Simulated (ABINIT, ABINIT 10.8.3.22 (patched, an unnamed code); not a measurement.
## LiHF2 (R-3m): G0W0 on several meshes in ABINIT

How does the mesh move the gap of LiHF2 (R-3m)?

Main program and level: ABINIT 10.8.3.22 (patched build); LDA and many-body steps on it, plane waves.

## 1. The starting structure

The structure is trigonal, space group R-3m (No. 166). The conventional cell has a = 2.934 Å, b = 2.934 Å, c = 13.100 Å, α = 90.00°, β = 90.00°, γ = 120.00°. Nearest to Li lie 6 F at 1.99 Å. Nearest to H lie 2 F at 1.14 Å. Nearest to F lie 1 H at 1.14 Å and 3 Li at 1.99 Å. Farther neighbours and most contacts between anions are not listed.

The cell and positions are those that the Materials Project relaxed with its own functionals (PBE, PBE+U or r2SCAN), kept fixed.

## 2. Empty states on the mesh, 4×4×4 mesh, 67 bands

This step: ABINIT 10.8.3.22 (patched build); DFT, LDA, plane waves, norm-conserving pseudopotentials.

The sums over transitions need many empty states on a uniform mesh; this step solves for them.

File run.abi:

```
acell 3*1.0 Angstrom
rprim 
  1.466983587415 0.846963369091 4.366688724100
  -1.466983587415 0.846963369091 4.366688724100
  0.000000000000 -1.693926738182 4.366688724100
ntypat 3
znucl 3 1 9
natom 4
typat 1 2 3 3
xred 
  0.000000000000 0.000000000000 0.000000000000
  0.500000000000 0.500000000000 0.500000000000
  0.413301880000 0.413301880000 0.413301880000
  0.586698120000 0.586698120000 0.586698120000
pp_dirpath "pseudos"
pseudos "Li.upf, H.upf, F.upf"
ecut 36
ngkpt 4 4 4
nshiftk 1
shiftk 0 0 0
kptopt 1
chksymbreak 0
iscf -2
irdden 1
istwfk *1
nband 67
nbdbuf 6
tolwfr 1e-09
nstep 60
prtvol 0
indata_prefix "in"
outdata_prefix "out"
tmpdata_prefix "tmp"
```

The run is started by

```bash
abinit run.abi > log
```

Numbers of over 12 decimals in the logs are rounded to 6 here.

Log:

```text
.Version 10.8.3.22 of ABINIT. v10.8.2 released Aug 2026.

 Symmetries : space group R-3 m (#166); Bravais hR (rhombohedral)
[... echo of the input left out ...]
== DATASET  1 ==================================================================
-   mpi_nproc: 1, omp_nthreads: -1 (-1 if OMP is not activated)

--- !DatasetInfo
iteration_state: {dtset: 1, }
dimensions: {natom: 4, nkpt: 13, mband: 67, nsppol: 1, nspinor: 1, nspden: 1, mpw: 2290, }
cutoff_energies: {ecut:  36.0, pawecutdg:  -1.0, }
[...]
2.34259    2.44070    2.46297    2.46297    2.53354    2.60404    2.61222    2.61222
   2.62393    2.62393    2.66346    2.67903    2.67903    2.67965    2.68392    2.69610
   2.69610    3.05716    3.05747
 prteigrs : prtvol=0 or 1, do not print more k-points.

== END DATASET(S) ==============================================================
================================================================================

 -outvars: echo values of variables after computation  --------
            nband          67
             nkpt          13
          spgroup         166
 [... the other variables as echoed above ...]

 Calculation completed.
```

The job ended after 46 s (1 MPI rank of Arm Neoverse V1, shared host; peak memory 0.09 GiB).

Numbers from this step:

* gap: 8.102 eV
* k of the valence top: 0.5, 0.5, 0.5
* k of the conduction bottom: 0, 0, 0
* least direct gap: 8.305 eV
* k points computed: 13
* lowest point of the top converged band, above the valence top: 75.0071 eV

On this mesh the gap is 8.102 eV.

The density comes from a self-consistent run that is not shown.

## 3. Screening, 4×4×4 mesh, 30 bands, screening to 114.3 eV

The RPA dielectric matrix is built and inverted for each q.

This step: RPA screening on LDA, plane waves, norm-conserving pseudopotentials.

run.abi, as its differences from that of step 2:

```diff
@@ -22,10 +22,11 @@
 chksymbreak 0
-iscf -2
-irdden 1
 istwfk *1
-nband 67
-nbdbuf 6
-tolwfr 1e-09
-nstep 60
-prtvol 0
+occopt 1
+irdwfk 1
+optdriver 3
+nband 30
+ecuteps 4.2
+inclvkb 2
+awtr 1
+symchi 1
 indata_prefix "in"
```

The run is started by

```bash
abinit run.abi > log
```

Log:

```text
.Version 10.8.3.22 of ABINIT. v10.8.2 released Aug 2026.

 Symmetries : space group R-3 m (#166); Bravais hR (rhombohedral)
[... echo of the input left out ...]
== DATASET  1 ==================================================================
-   mpi_nproc: 1, omp_nthreads: -1 (-1 if OMP is not activated)

--- !DatasetInfo
iteration_state: {dtset: 1, }
dimensions: {natom: 4, nkpt: 13, mband: 30, nsppol: 1, nspinor: 1, nspden: 1, mpw: 2290, }
cutoff_energies: {ecut:  36.0, pawecutdg:  -1.0, }
electrons: {nelect:   1.80000000E+01, charge:   0.00000000E+00, occopt:   1.00000000E+00, tsmear:   1.00000000E-02, }

 SCREENING: Calculation of the susceptibility and dielectric matrices

 Based on a program developped by R.W. Godby, V. Olevano, G. Onida, and L. Reining.
 Incorporated in ABINIT by V. Olevano, G.-M. Rignanese, and M. Torrent.
.Using double precision arithmetic ; gwpc =  8

[... cell and pseudopotentials left out ...]
--------------------------------------------------------------------------------

 ==== K-mesh for the wavefunctions ====
 Number of points in the irreducible wedge :    13
[... list of points left out ...]
 Together with 12 symmetry operations and time-reversal symmetry
 yields    64 points in the full Brillouin Zone.

 ==== Q-mesh for the screening function ====
 Number of points in the irreducible wedge :    13
[... list of points left out ...]
 Together with 12 symmetry operations and time-reversal symmetry
 yields    64 points in the full Brillouin Zone.

 setmesh: FFT mesh size selected  =    32x   32x   32
          total number of points  =        32768

 vcoul_init : cutoff-mode = AUXILIARY_FUNCTION
 q-points for optical limit:   1
     1)      0.000010    0.000020    0.000030

- screening: taking advantage of time-reversal symmetry
- Maximum band index for partially occupied states nbvw = 9
- Remaining bands to be divided among processors   nbcw = 21
- Number of bands treated by each node ~21

 Number of electrons calculated from density =   18.0000; Expected =   18.0000
 average of density, n =  0.081937
 r_s =    1.4283
 omega_plasma =   27.6119 [eV]

 calculating chi0 at frequencies [eV] :
  1    0.000000E+00    0.000000E+00
  2    0.000000E+00    2.761194E+01

--------------------------------------------------------------------------------
  q-point number  1        q = ( 0.000000, 0.000000, 0.000000) [r.l.u.]
--------------------------------------------------------------------------------
[... chi0 elements left out ...]
 For q-point:  0.000010 0.000020 0.000030
  dielectric constant =   1.8940
  dielectric constant without local fields =   1.9718

  Average fulfillment of the sum rule on Im[epsilon] for q-point    1 :     30.91  [%]
[... wings left out ...]
  q-point number  2        q = ( 0.250000, 0.000000, 0.000000) [r.l.u.]
--------------------------------------------------------------------------------
[... chi0 elements left out ...]
  Average fulfillment of the sum rule on Im[epsilon] for q-point    2 :     43.19  [%]

 [... 11 further q-points ...]
```

Wall time 42 s (1 MPI rank); peak memory 0.28 GiB.

This step gave:

| Property | Result |
| --- | --- |
| ε∞ with local fields, on this mesh, along the program's q direction | 1.894 |
| the same without local fields | 1.972 |
| plasma frequency | 27.61 eV |
| plane waves in the screening matrix | 97 |

Local fields lower ε∞ by 4 %.

## 4. 4×4×4

The self-energy is evaluated for the states that the input lists, and the levels follow from it, in one-shot runs by the linearised quasiparticle equation.

This step: G0W0 on LDA, plane waves, norm-conserving pseudopotentials.

run.abi, as its differences from that of step 3:

```diff
@@ -25,8 +25,17 @@
 irdwfk 1
-optdriver 3
+optdriver 4
 nband 30
+gwcalctyp 0
+ecutsigx 36
+symsigma 1
+nkptgw 2
+kptgw 
+  0.5000000000 0.5000000000 0.5000000000
+  0.0000000000 0.0000000000 0.0000000000
+bdgw 
+  8 11
+  8 11
 ecuteps 4.2
-inclvkb 2
-awtr 1
-symchi 1
+irdscr 1
+ppmodel 1
 indata_prefix "in"
```

The run is started by

```bash
abinit run.abi > log
```

Log:

```text
.Version 10.8.3.22 of ABINIT. v10.8.2 released Aug 2026.

 Symmetries : space group R-3 m (#166); Bravais hR (rhombohedral)
[... echo of the input left out ...]
== DATASET  1 ==================================================================
-   mpi_nproc: 1, omp_nthreads: -1 (-1 if OMP is not activated)

--- !DatasetInfo
iteration_state: {dtset: 1, }
dimensions: {natom: 4, nkpt: 13, mband: 30, nsppol: 1, nspinor: 1, nspden: 1, mpw: 2290, }
cutoff_energies: {ecut:  36.0, pawecutdg:  -1.0, }
electrons: {nelect:   1.80000000E+01, charge:   0.00000000E+00, occopt:   1.00000000E+00, tsmear:   1.00000000E-02, }

 SIGMA: Calculation of the GW corrections

 Based on a program developped by R.W. Godby, V. Olevano, G. Onida, and L. Reining.
 Incorporated in ABINIT by V. Olevano, G.-M. Rignanese, and M. Torrent.
.Using double precision arithmetic ; gwpc =  8

[... cell and pseudopotentials left out ...]
--------------------------------------------------------------------------------

 ==== K-mesh for the wavefunctions ====
 Number of points in the irreducible wedge :    13
[... list of points left out ...]
 Together with 12 symmetry operations and time-reversal symmetry
 yields    64 points in the full Brillouin Zone.

 ==== Q-mesh for screening function ====
 Number of points in the irreducible wedge :    13
[... list of points left out ...]
 Together with 12 symmetry operations and time-reversal symmetry
 yields    64 points in the full Brillouin Zone.

 vcoul_init : cutoff-mode = AUXILIARY_FUNCTION
 q-points for optical limit:   1
     1)      0.000010    0.000020    0.000030
 setmesh: FFT mesh size selected  =    48x   48x   48
          total number of points  =       110592

 Number of electrons calculated from density =   18.0000; Expected =   18.0000
 average of density, n =  0.081937
 r_s =    1.4283
 omega_plasma =   27.6119 [eV]

 === KS Band Gaps ===
  >>>> For spin  1
   Minimum direct gap =   8.3056 [eV], located at k-point      :   0.0000  0.0000  0.0000
   Fundamental gap    =   8.1022 [eV], Top of valence bands at :   0.5000  0.5000  0.5000
                                       Bottom of conduction at :   0.0000  0.0000  0.0000
 SIGMA fundamental parameters:
 PLASMON POLE MODEL  1
 number of plane-waves for SigmaX                 2267
 number of plane-waves for SigmaC and W             97
 number of plane-waves for wavefunctions          2267
 number of bands                                    30
 number of independent spin polarizations            1
 number of spinorial components                      1
 number of k-points in IBZ                          13
 number of q-points in IBZ                          13
 number of symmetry operations                      12
 number of k-points in BZ                           64
 number of q-points in BZ                           64
 number of frequencies for dSigma/dE                 9
 frequency step for dSigma/dE [eV]                0.25
 number of omega for Sigma on real axis              0
 max omega for Sigma on real axis  [eV]           0.00
 zcut for avoiding poles [eV]                     0.10

 EPSILON^-1 parameters (SCR file):
 dimension of the eps^-1 matrix on file             97
 dimension of the eps^-1 matrix used                97
 number of plane-waves for wavefunctions          2267
 number of bands                                    30
 number of q-points in IBZ                          13
 number of frequencies                               2
 number of real frequencies                          1
 number of imag frequencies                          1

 matrix elements of self-energy operator (all in [eV])

 Perturbative Calculation

--- !SelfEnergy_ee
iteration_state: {dtset: 1, }
kpoint     : [   0.500,    0.500,    0.500, ]
spin       : 1
KS_gap     :    8.980
QP_gap     :   13.986
Delta_QP_KS:    5.006
data: !SigmaeeData |
     Band     E0 <VxcDFT>   SigX SigC(E0)      Z dSigC/dE  Sig(E)    E-E0       E
        8  -2.764 -22.870 -31.005   5.028   0.831  -0.203 -25.452  -2.582  -5.346
        9  -2.764 -22.870 -31.005   5.028   0.831  -0.203 -25.452  -2.582  -5.346
       10   6.216 -10.500  -5.353  -2.452   0.899  -0.112  -8.076   2.424   8.640
       11   9.482 -12.487  -6.738  -2.661   0.890  -0.123  -9.737   2.750  12.232

--- !SelfEnergy_ee
iteration_state: {dtset: 1, }
kpoint     : [   0.000,    0.000,    0.000, ]
spin       : 1
KS_gap     :    8.306
QP_gap     :   13.232
Delta_QP_KS:    4.926
data: !SigmaeeData |
     Band     E0 <VxcDFT>   SigX SigC(E0)      Z dSigC/dE  Sig(E)    E-E0       E
        8  -2.967 -22.668 -30.855   5.027   0.831  -0.204 -25.293  -2.625  -5.593
        9  -2.967 -22.668 -30.855   5.027   0.831  -0.204 -25.293  -2.625  -5.593
       10   5.338 -11.080  -6.071  -2.452   0.900  -0.112  -8.780   2.301   7.639
       11  10.038  -9.600  -3.792  -2.762   0.902  -0.109  -6.853   2.747  12.785

== END DATASET(S) ==============================================================
================================================================================

 -outvars: echo values of variables after computation  --------
           etotal      0.0000000000E+00
            nband          30
             nkpt          13
          spgroup         166
 [... the other variables as echoed above ...]

 Calculation completed.
```

Elapsed: 6 s, on 1 MPI rank; peak memory 0.32 GiB.

Numbers from this step:

- G0W0 gap on the points computed: 12.98 eV
- starting gap on the mesh: 8.102 eV
- k of the valence top: 0.5, 0.5, 0.5
- k of the conduction bottom: 0, 0, 0
- Z at the valence top: 0.831
- Z at the conduction bottom: 0.9
- least direct G0W0 gap on the computed points: 13.23 eV

The gap on the mesh goes from 8.10 eV to 12.98 eV, a correction of +4.88 eV.

## 5. Empty states on the mesh, 6×6×6 mesh, 34 bands

This step: DFT, LDA, plane waves, norm-conserving pseudopotentials.

run.abi, as its differences from that of step 4:

```diff
@@ -17,3 +17,3 @@
 ecut 36
-ngkpt 4 4 4
+ngkpt 6 6 6
 nshiftk 1
@@ -22,20 +22,10 @@
 chksymbreak 0
+iscf -2
+irdden 1
 istwfk *1
-occopt 1
-irdwfk 1
-optdriver 4
-nband 30
-gwcalctyp 0
-ecutsigx 36
-symsigma 1
-nkptgw 2
-kptgw 
-  0.5000000000 0.5000000000 0.5000000000
-  0.0000000000 0.0000000000 0.0000000000
-bdgw 
-  8 11
-  8 11
-ecuteps 4.2
-irdscr 1
-ppmodel 1
+nband 34
+nbdbuf 4
+tolwfr 1e-09
+nstep 60
+prtvol 0
 indata_prefix "in"
```

The run is started by

```bash
abinit run.abi > log
```

Log:

```text
.Version 10.8.3.22 of ABINIT. v10.8.2 released Aug 2026.

 Symmetries : space group R-3 m (#166); Bravais hR (rhombohedral)
[... echo of the input left out ...]
== DATASET  1 ==================================================================
-   mpi_nproc: 1, omp_nthreads: -1 (-1 if OMP is not activated)

--- !DatasetInfo
iteration_state: {dtset: 1, }
dimensions: {natom: 4, nkpt: 32, mband: 34, nsppol: 1, nspinor: 1, nspden: 1, mpw: 2292, }
cutoff_energies: {ecut:  36.0, pawecutdg:  -1.0, }
[...]
0.77187    0.83396    0.92270    0.92270    0.99077    0.99077    1.03180    1.06822
   1.18728    1.19514    1.19514    1.24632    1.35927    1.35927    1.51479    1.51479
   1.63258    1.63288
 prteigrs : prtvol=0 or 1, do not print more k-points.

== END DATASET(S) ==============================================================
================================================================================

 -outvars: echo values of variables after computation  --------
            nband          34
             nkpt          32
          spgroup         166
 [... the other variables as echoed above ...]

 Calculation completed.
```

Wall time 48 s (1 MPI rank); peak memory 0.1 GiB.

Numbers from this step:

| Property | Result |
| --- | --- |
| gap | 8.102 eV |
| k of the valence top | 0.5, 0.5, 0.5 |
| k of the conduction bottom | 0, 0, 0 |
| least direct gap | 8.305 eV |
| k points computed | 32 |
| lowest point of the top converged band, above the valence top | 39.75 eV |

On this mesh the gap is 8.102 eV.

(Continued in part 2 of 2.)

[Paths, hosts, dates, memory and timing lines, banners, echoed tables and standing remarks are left out of the program output.]

[Logs are printed without paths, hosts, clocks, repeated set-up lines and the standing remarks that a program may print on its own settings, such as how far it seeks lower states.]

[Runs of the session that timed out or met a known fault of the program may be left out.]

[Hosts, paths, dates, database ids (printed as entryN), source tags and the programs' standing remarks are cut or masked in the printed files.]

[G0W0 gaps are taken among the corrected bands and points alone; a level outside them can change the order at an edge.]

[Where the unnamed code stands beside ABINIT at settings called matched, ABINIT's density can come from a denser mesh and the files from another edition; pairs whose starting gaps differed by over 0.03 eV were left out, so agreement reads better than it is.]
